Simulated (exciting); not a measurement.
Li2CO3, space group P6_3/mcm, C K edge of atom 7, with 3 O at 1.30 Å (trigonal planar, site symmetry -62m); the tensor is averaged over the atoms equivalent by symmetry. Method: exciting, all-electron LAPW+lo, LDA, exchange and screened direct term (singlet BSE), 3×3×3 shifted k points, 31 conduction bands, |G+q| up to 3 bohr⁻¹, full RPA screening with nempty = 59, Lorentzian half width 0.45 eV.

```
O C Li
1.0
     4.45680    0.00000    0.00000
    -2.22840    3.85970    0.00000
     0.00000    0.00000    5.12540
O C Li
6 2 4
Direct
  0.00000 0.70890 0.75000
  0.70890 0.70890 0.25000
  0.70890 0.00000 0.75000
  0.00000 0.29110 0.25000
  0.29110 0.29110 0.75000
  0.29110 0.00000 0.25000
  0.00000 0.00000 0.75000
  0.00000 0.00000 0.25000
  0.33333 0.66667 0.50000
  0.66667 0.33333 0.00000
  0.66667 0.33333 0.50000
  0.33333 0.66667 0.00000
```

Energy from the Kohn–Sham onset, core level to the lowest empty state found on the meshes used; scaled to the maximum of the polarisation mean:

```
E (eV)  curve 1  curve 2
  -8.5     0.05     0.00
  -8.0     0.07     0.00
  -7.5     0.11     0.00
  -7.0     0.18     0.00
  -6.5     0.35     0.01
  -6.0     0.87     0.01
  -5.5     2.34     0.01
  -5.0     1.50     0.01
  -4.5     0.53     0.01
  -4.0     0.25     0.01
  -3.5     0.14     0.01
  -3.0     0.09     0.01
  -2.5     0.07     0.01
  -2.0     0.05     0.02
  -1.5     0.05     0.02
  -1.0     0.06     0.03
  -0.5     0.08     0.03
   0.0     0.06     0.04
   0.5     0.06     0.06
   1.0     0.06     0.08
   1.5     0.03     0.13
   2.0     0.03     0.23
   2.5     0.04     0.54
   3.0     0.06     1.17
   3.5     0.04     1.38
   4.0     0.03     1.07
   4.5     0.04     0.45
   5.0     0.07     0.33
   5.5     0.06     0.29
   6.0     0.05     0.26
   6.5     0.04     0.21
   7.0     0.03     0.18
   7.5     0.03     0.15
   8.0     0.04     0.14
   8.5     0.04     0.15
   9.0     0.04     0.14
   9.5     0.04     0.14
  10.0     0.06     0.10
  10.5     0.06     0.07
  11.0     0.05     0.06
  11.5     0.05     0.06
  12.0     0.04     0.07
  12.5     0.03     0.06
  13.0     0.03     0.05
  13.5     0.04     0.04
  14.0     0.05     0.03
  14.5     0.05     0.03
  15.0     0.08     0.03
  15.5     0.09     0.03
```

**Question.** The curves are the diagonal elements of Im ε for ε ∥ c and ⊥ c. Which is which?

Curve 1: ε ∥ c, maxima -5.4 eV (2.53). Curve 2: ε ⊥ c, maxima 3.6 eV (1.48). In a planar site the low π* line needs ε normal to the plane, and the σ* lines need it in the plane.

Wall times in the study that this comes from, which may hold more runs than are used here (exciting, LDA, LAPW, Li2CO3, 12 atoms), all on 2 MPI ranks of Arm Neoverse V2, shared host:

| run | k-mesh | empty bands | runs | wall time |
| --- | --- | --- | --- | --- |
| SCF | 4×4×3 | – | 2 | 8 to 8.3 min each |
| core-level BSE | 3×3×3 | 31 | 1 | 26 min |

Each time is that of one step. Some steps read the files of earlier runs, which need not all be listed here.

[Banner, clock and machine lines of the logs are left out without a mark of their own.]

[Logs are printed without paths, hosts, clocks, repeated set-up lines and the standing remarks that a program may print on its own settings, such as how far it seeks lower states.]

[Hosts, paths, dates, database ids (printed as entryN), source tags and the programs' standing remarks are cut or masked in the printed files.]
